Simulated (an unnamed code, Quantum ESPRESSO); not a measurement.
# Bands by layer and vacuum level of trilayer T-MoS2, part 4 of 7

How far below the vacuum do the levels of trilayer T-MoS2 lie, and where along the normal do they sit?

The unnamed code and Quantum ESPRESSO 7.5; DFT, PBEsol, plane-wave PAW, default files, scalar-relativistic (the session's first sound run).

So far, work function, upper face (eV): step 2 (relaxation, PBEsol) 5.17; step 3 (bands by layer, PBEsol) 5.17; step 4 (with spin–orbit coupling, PBEsol spin-orbit) 5.18.

## (5) The same cell in Quantum ESPRESSO

This step: DFT, PBEsol, plane waves, ultrasoft GBRV pseudopotentials, scalar-relativistic (Quantum ESPRESSO 7.5).

The main run's cell is run in Quantum ESPRESSO, with other potentials, to see which digits hang on the program.

The input, scf.in:

```
&control
  calculation = 'scf'
  prefix = 'pes'
  outdir = './tmp'
  pseudo_dir = './pp'
  tprnfor = .true.
/
&system
  ibrav = 0
  nat = 9
  ntyp = 2
  ecutwfc = 40.0
  ecutrho = 200.0
  occupations = 'smearing'
  nbnd = 49
  smearing = 'fd'
  degauss = 0.00147
/
&electrons
  conv_thr = 9e-09
  mixing_beta = 0.3
  electron_maxstep = 120
  mixing_mode = 'local-TF'
/
ATOMIC_SPECIES
S 32.0600 s_pbesol_v1.4.uspp.F.UPF
Mo 95.9500 mo_pbesol_v1.uspp.F.UPF
CELL_PARAMETERS angstrom
 3.171000000 0.000000000 0.000000000
 -1.585500000 2.746166555 0.000000000
 0.000000000 0.000000000 30.287491667
ATOMIC_POSITIONS crystal
S 0.666666667 0.333333333 0.740106516
Mo -0.000000000 0.000000000 0.688350864
S 0.333333333 0.666666667 0.636535038
S 0.000000000 -0.000000000 0.551720157
Mo 0.333333333 0.666666667 0.500000000
S 0.666666667 0.333333333 0.448279843
S 0.333333333 0.666666667 0.363464962
Mo 0.666666667 0.333333333 0.311649136
S 0.000000000 0.000000000 0.259893484
K_POINTS automatic
12 12 1 0 0 0
```

Command:

```sh
$ OMP_NUM_THREADS=1 mpirun -n 8 pw.x -nk 8 -in scf.in > scf.out
```

What it wrote:

```text
Program PWSCF v.7.5 starts

     This program is part of the open-source Quantum ESPRESSO suite
     for quantum simulation of materials; please cite
         "P. Giannozzi et al., J. Phys.:Condens. Matter 21 395502 (2009);
         "P. Giannozzi et al., J. Phys.:Condens. Matter 29 465901 (2017);
         "P. Giannozzi et al., J. Chem. Phys. 152 154105 (2020);
          URL
     in publications or presentations arising from this work. More details at

     Parallel version (MPI & OpenMP), running on       8 processor cores
     Number of MPI processes:                 8
     Threads/MPI process:                     1

     MPI processes distributed on     1 nodes
     312943 MiB available memory on the printing compute node when the environment starts

     Current dimensions of program PWSCF are:
     Max number of different atomic species (ntypx) = 10
     Max number of k-points (npk) =  40000
     Max angular momentum in pseudopotentials (lmaxx) =  4
     Message from routine setup:
     using ibrav=0 with symmetry is DISCOURAGED, use correct ibrav instead

     K-points division:     npool     =       8
     Subspace diagonalization in iterative solution of the eigenvalue problem:
     a serial algorithm will be used

     G-vector sticks info
     --------------------
     sticks:   dense  smooth     PW     G-vecs:    dense   smooth      PW
     Sum         499     397    121                85211    60567   10507

     Using Slab Decomposition

     bravais-lattice index     =            0
     lattice parameter (alat)  =       5.9923  a.u.
     unit-cell volume          =    1779.8484 (a.u.)^3
     number of atoms/cell      =            9
     number of atomic types    =            2
     number of electrons       =        78.00
     number of Kohn-Sham states=           49
     kinetic-energy cutoff     =      40.0000  Ry
     charge density cutoff     =     200.0000  Ry
     scf convergence threshold =      9.0E-09
     mixing beta               =       0.3000
     number of iterations used =            8  local-TF  mixing
     Exchange-correlation= SLA  PW   PSX  PSC
                           (   1   4  10   8   0   0   0)

     celldm(1)=   5.992322  celldm(2)=   0.000000  celldm(3)=   0.000000
     celldm(4)=   0.000000  celldm(5)=   0.000000  celldm(6)=   0.000000

     crystal axes: (cart. coord. in units of alat)
               a(1) = (   1.000000   0.000000   0.000000 )
               a(2) = (  -0.500000   0.866025   0.000000 )
               a(3) = (   0.000000   0.000000   9.551401 )

     reciprocal axes: (cart. coord. in units 2 pi/alat)
               b(1) = (  1.000000  0.577350 -0.000000 )
               b(2) = (  0.000000  1.154701  0.000000 )
               b(3) = (  0.000000 -0.000000  0.104697 )

     PseudoPot. # 1 for S  read from file:
     ./pp/s_pbesol_v1.4.uspp.F.UPF
     Pseudo is Ultrasoft + core correction, Zval =  6.0
     Generated by new atomic code, or converted to UPF format
     Using radial grid of  907 points,  6 beta functions with:
                l(1) =   0
                l(2) =   0
                l(3) =   1
                l(4) =   1
                l(5) =   2
                l(6) =   2
     Q(r) pseudized with  8 coefficients,  rinner =    1.300   1.300   1.300
                                                       1.300   1.300

     PseudoPot. # 2 for Mo read from file:
     ./pp/mo_pbesol_v1.uspp.F.UPF
     Pseudo is Ultrasoft + core correction, Zval = 14.0
     Generated by new atomic code, or converted to UPF format
     Using radial grid of  889 points,  6 beta functions with:
                l(1) =   0
                l(2) =   0
                l(3) =   1
                l(4) =   1
                l(5) =   2
                l(6) =   2
     Q(r) pseudized with  6 coefficients,  rinner =    1.000   1.000   1.000
                                                       1.000   1.000

     atomic species   valence    mass     pseudopotential
     S                 6.00    32.06000     S ( 1.00)
     Mo               14.00    95.95000     Mo( 1.00)

     12 Sym. Ops., with inversion, found ( 6 have fractional translation)

   Cartesian axes

     site n.     atom                  positions (alat units)
         1        S      tau(   1) = (   0.5000000   0.2886751   7.0690539  )
         2        Mo     tau(   2) = (   0.0000000   0.0000000   6.5747149  )
         3        S      tau(   3) = (  -0.0000000   0.5773503   6.0798012  )
         4        S      tau(   4) = (   0.0000000   0.0000000   5.2697003  )
         5        Mo     tau(   5) = (  -0.0000000   0.5773503   4.7757004  )
         6        S      tau(   6) = (   0.5000000   0.2886751   4.2817004  )
         7        S      tau(   7) = (  -0.0000000   0.5773503   3.4715995  )
         8        Mo     tau(   8) = (   0.5000000   0.2886751   2.9766858  )
         9        S      tau(   9) = (   0.0000000   0.0000000   2.4823468  )

     number of k points=    19  Fermi-Dirac smearing, width (Ry)=  0.0015
                       cart. coord. in units 2pi/alat
        k(    1) = (   0.0000000   0.0000000   0.0000000), wk =   0.0138889
        k(    2) = (   0.0000000   0.0962250   0.0000000), wk =   0.0833333
        k(    3) = (   0.0000000   0.1924501   0.0000000), wk =   0.0833333
        k(    4) = (   0.0000000   0.2886751   0.0000000), wk =   0.0833333
        k(    5) = (   0.0000000   0.3849002   0.0000000), wk =   0.0833333
        k(    6) = (   0.0000000   0.4811252   0.0000000), wk =   0.0833333
        k(    7) = (   0.0000000  -0.5773503   0.0000000), wk =   0.0416667
        k(    8) = (   0.0833333   0.1443376   0.0000000), wk =   0.0833333
        k(    9) = (   0.0833333   0.2405626   0.0000000), wk =   0.1666667
        k(   10) = (   0.0833333   0.3367877   0.0000000), wk =   0.1666667
        k(   11) = (   0.0833333   0.4330127   0.0000000), wk =   0.1666667
        k(   12) = (   0.0833333   0.5292377   0.0000000), wk =   0.1666667
        k(   13) = (   0.1666667   0.2886751   0.0000000), wk =   0.0833333
        k(   14) = (   0.1666667   0.3849002   0.0000000), wk =   0.1666667
        k(   15) = (   0.1666667   0.4811252   0.0000000), wk =   0.1666667
        k(   16) = (   0.1666667   0.5773503   0.0000000), wk =   0.0833333
        k(   17) = (   0.2500000   0.4330127   0.0000000), wk =   0.0833333
        k(   18) = (   0.2500000   0.5292377   0.0000000), wk =   0.1666667
        k(   19) = (   0.3333333   0.5773503   0.0000000), wk =   0.0277778

     Dense  grid:    85211 G-vectors     FFT dimensions: (  27,  27, 270)

[...]
Davidson diagonalization with overlap
     ethr =  1.37E-07,  avg # of iterations =  2.8

     negative rho (up, down):  3.213E-03 0.000E+00

     total energy              =    -562.53620811 Ry
     estimated scf accuracy    <       0.00005779 Ry

     iteration # 14     ecut=    40.00 Ry     beta= 0.30
     Davidson diagonalization with overlap
     ethr =  7.41E-08,  avg # of iterations =  2.1

     negative rho (up, down):  3.306E-03 0.000E+00

     total energy              =    -562.53621793 Ry
     estimated scf accuracy    <       0.00000299 Ry

     iteration # 15     ecut=    40.00 Ry     beta= 0.30
     Davidson diagonalization with overlap
     ethr =  3.83E-09,  avg # of iterations =  3.2

     negative rho (up, down):  3.324E-03 0.000E+00

     total energy              =    -562.53621836 Ry
     estimated scf accuracy    <       0.00000095 Ry

     iteration # 16     ecut=    40.00 Ry     beta= 0.30
     Davidson diagonalization with overlap
     ethr =  1.21E-09,  avg # of iterations =  2.5

     negative rho (up, down):  3.328E-03 0.000E+00

     total energy              =    -562.53621849 Ry
     estimated scf accuracy    <       0.00000059 Ry

     iteration # 17     ecut=    40.00 Ry     beta= 0.30
     Davidson diagonalization with overlap
     ethr =  7.57E-10,  avg # of iterations =  1.7

     negative rho (up, down):  3.321E-03 0.000E+00

     total energy              =    -562.53621852 Ry
     estimated scf accuracy    <       0.00000008 Ry

     iteration # 18     ecut=    40.00 Ry     beta= 0.30
     Davidson diagonalization with overlap
     ethr =  1.02E-10,  avg # of iterations =  4.4

     negative rho (up, down):  3.324E-03 0.000E+00

     total energy              =    -562.53621855 Ry
     estimated scf accuracy    <       0.00000005 Ry

     iteration # 19     ecut=    40.00 Ry     beta= 0.30
     Davidson diagonalization with overlap
     ethr =  5.86E-11,  avg # of iterations =  2.1

     negative rho (up, down):  3.321E-03 0.000E+00

     End of self-consistent calculation

          k = 0.0000 0.0000 0.0000 (  7495 PWs)   bands (ev):

   -56.9311 -56.9311 -56.8945 -31.0274 -31.0274 -31.0045 -30.9216 -30.9216
   -30.9216 -30.9216 -30.8812 -30.8812 -10.5061 -10.2859  -9.9956  -9.3290
    -8.9471  -8.6446  -2.4508  -1.8697  -1.1646   0.7927   0.7927   0.8106
     0.8106   0.8352   0.8352   0.8389   1.8154   2.8936   3.5971   3.8135
     3.8135   3.8168   3.8168   3.8454   3.8454   4.4116   4.4116   4.4399
     4.5352   4.5352   4.6355   4.6355   4.8203   7.9191   7.9192   8.0341
     8.0346

          k = 0.0000 0.0962 0.0000 (  7513 PWs)   bands (ev):

   -56.9284 -56.9284 -56.8918 -31.0221 -31.0221 -30.9992 -30.9484 -30.9484
   -30.9277 -30.9277 -30.9080 -30.8873 -10.3951 -10.1780  -9.8854  -9.2786
    -8.9092  -8.6204  -2.3157  -1.7534  -1.0410   0.1061   0.4384   0.5409
     0.8496   0.8728   0.9017   1.5182   2.1213   2.9673   3.0816   3.1888
     3.2054   3.3662   3.4152   3.4713   3.6325   4.1372   4.1982   4.7872
     4.8166   4.9208   4.9944   5.0203   5.3052   7.5837   7.6846   7.8105
     7.8190

          k = 0.0000 0.1925 0.0000 (  7565 PWs)   bands (ev):

   -56.9211 -56.9211 -56.8845 -31.0214 -31.0214 -31.0073 -31.0073 -30.9857
   -30.9799 -30.9443 -30.9443 -30.9039 -10.0771  -9.8725  -9.5734  -9.1324
    -8.8008  -8.5522  -1.9499  -1.4831  -0.7624  -0.4635  -0.0218   0.1049
     0.9573   0.9959   1.0376   1.5299   1.7292   1.8932   2.2010   2.5575
[...]
7.6982

          k = 0.0000 0.2887 0.0000 (  7584 PWs)   bands (ev):

[...]
7.9676

          k = 0.0000 0.3849 0.0000 (  7572 PWs)   bands (ev):

[...]
8.3787

          k = 0.0000 0.4811 0.0000 (  7578 PWs)   bands (ev):

[...]
8.5200

          k = 0.0000-0.5774 0.0000 (  7596 PWs)   bands (ev):

[...]
8.7906

          k = 0.0833 0.1443 0.0000 (  7568 PWs)   bands (ev):

[...]
7.5914

          k = 0.0833 0.2406 0.0000 (  7579 PWs)   bands (ev):

[...]
7.8117

          k = 0.0833 0.3368 0.0000 (  7584 PWs)   bands (ev):

[...]
8.1068

          k = 0.0833 0.4330 0.0000 (  7597 PWs)   bands (ev):

[...]
8.4304

          k = 0.0833 0.5292 0.0000 (  7631 PWs)   bands (ev):

[...]
8.7674

          k = 0.1667 0.2887 0.0000 (  7584 PWs)   bands (ev):

[...]
8.0372

          k = 0.1667 0.3849 0.0000 (  7596 PWs)   bands (ev):

[...]
8.4277

          k = 0.1667 0.4811 0.0000 (  7644 PWs)   bands (ev):

[...]
8.6306

          k = 0.1667 0.5774 0.0000 (  7662 PWs)   bands (ev):

[...]
8.8017

          k = 0.2500 0.4330 0.0000 (  7630 PWs)   bands (ev):

[...]
8.5018

          k = 0.2500 0.5292 0.0000 (  7678 PWs)   bands (ev):

[...]
1.0659   1.3370   1.5394   1.9372   4.4544   4.6540   4.8182   5.3051
     5.3906   5.4780   6.0688   6.0823   6.1520   7.0004   7.3692   7.7360
     8.4592

          k = 0.3333 0.5774 0.0000 (  7686 PWs)   bands (ev):

   -56.8862 -56.8862 -56.8496 -31.1925 -31.1925 -31.1925 -31.1925 -31.1527
   -31.1527 -30.9380 -30.9380 -30.9149  -8.0748  -8.0741  -8.0551  -8.0551
    -7.9827  -7.9827  -1.2692  -1.2692  -1.0323  -0.9609  -0.9433  -0.9089
    -0.9089  -0.7702  -0.7702   0.0122   0.3772   0.3772   0.8661   0.8661
     0.9391   1.4561   1.4561   1.6389   4.9215   4.9215   5.2496   5.2920
     5.5194   5.5194   5.5875   5.5875   5.6009   7.6062   7.6063   7.9567
     8.0170

     the Fermi energy is     4.7383 ev

!    total energy              =    -562.53621856 Ry
     estimated scf accuracy    <          6.5E-09 Ry
     smearing contrib. (-TS)   =      -0.00032460 Ry
     internal energy E=F+TS    =    -562.53589396 Ry

     The total energy is F=E-TS. E is the sum of the following terms:
     one-electron contribution =   -4956.43116036 Ry
     hartree contribution      =    2493.25662342 Ry
     xc contribution           =    -107.98108522 Ry
     ewald contribution        =    2008.61972820 Ry

     convergence has been achieved in  19 iterations

     negative rho (up, down):  3.321E-03 0.000E+00

     Forces acting on atoms (cartesian axes, Ry/au):

     atom    1 type  1   force =     0.00000000    0.00000000    0.00218036
     atom    2 type  2   force =     0.00000000    0.00000000    0.00382767
     atom    3 type  1   force =     0.00000000    0.00000000    0.00235779
     atom    4 type  1   force =    -0.00000000    0.00000000   -0.00128633
     atom    5 type  2   force =     0.00000000    0.00000000    0.00000000
     atom    6 type  1   force =    -0.00000000   -0.00000000    0.00128633
     atom    7 type  1   force =     0.00000000    0.00000000   -0.00235779
     atom    8 type  2   force =    -0.00000000   -0.00000000   -0.00382767
     atom    9 type  1   force =     0.00000000    0.00000000   -0.00218036

     Total force =     0.007296     Total SCF correction =     0.000289

     XML data file, charge density, pseudopotentials, collected wavefunctions

     Called by init_run:

     Called by electrons:

     Called by c_bands:

     Called by *egterg:

     Called by h_psi:

     General routines

     Parallel routines

=------------------------------------------------------------------------------=
   JOB DONE.
=------------------------------------------------------------------------------=
```

Numbers from this step:

```yaml
free_energy: -7653.6952 eV
fermi_energy: 4.738 eV
```

## (6) Quantum ESPRESSO: planar potential

pp.x writes the bare plus Hartree potential and average.x takes its planar mean, whose flat part in the vacuum is the vacuum level.

The input, pp.in:

```
&inputpp
  prefix = 'pes'
  outdir = './tmp'
  filplot = 'v.dat'
  plot_num = 11
/
```

The input, average.in:

```
1
v.dat
1.0
400
3
3.779
```

Command:

```sh
$ OMP_NUM_THREADS=1 pp.x -in pp.in > pp.out
$ OMP_NUM_THREADS=1 average.x < average.in > average.out
```

What it wrote:

```text
[banner, memory and clock lines left out]
Program POST-PROC v.7.5 starts

          URL

     ./tmp/pes.save/

     IMPORTANT: XC functional enforced from input :
     Exchange-correlation= PBESOL
                           (   1   4  10   8   0   0   0)
     Any further DFT definition will be discarded
     Please, verify this is what you really want

     G-vector sticks info

     negative rho (up, down):  3.321E-03 0.000E+00

     Calling punch_plot, plot_num =  11
     Writing data to file  v.dat
     Message from routine chdens:
     namelist plot not found or invalid, exiting
```

The planar mean, electrostatic potential oscillates, so the rows of the table below give means over windows of 1.97 Å about each position, cut where the curve ends. Its maxima inside the range that stand out by 2 % of the span (Å: eV): 8.6: -6.33, 10.3: -6.38, 12.3: 3.45, 14.2: -6.41, 16.1: -6.41, 18.0: 3.45, 20.0: -6.38, 21.7: -6.33. Its minima: 7.9: -14.2, 9.5: -28.2, 11.0: -14.3, 13.6: -14.2, 15.1: -28.2, 16.7: -14.2, 19.3: -14.3, 20.8: -28.2, 22.4: -14.2.

From the Fermi level. Planar mean, electrostatic potential against z; means over each step:

| z (Å) | planar mean, electrostatic potential (eV) |
| --- | --- |
| 0.98 | 5.18 |
| 2.96 | 5.18 |
| 4.93 | 5.16 |
| 6.90 | -0.601 |
| 8.87 | -16.3 |
| 10.84 | -9.16 |
| 12.80 | -3.16 |
| 14.78 | -16.3 |
| 16.75 | -7.48 |
| 18.71 | -4.56 |
| 20.69 | -16.0 |
| 22.66 | -6.20 |
| 24.62 | 5.00 |
| 26.60 | 5.18 |
| 28.57 | 5.18 |

[end of part 4 of 7]

[Logs are printed without paths, hosts, clocks, repeated set-up lines and the standing remarks that a program may print on its own settings, such as how far it seeks lower states.]

[Hosts, paths, dates, database ids (printed as entryN), source tags and the programs' standing remarks are cut or masked in the printed files.]

[Maps of the electrostatic potential energy from the unnamed code leave out the sawtooth potential of an applied field or a dipole correction, so their vacuum need not be flat; work functions include it.]
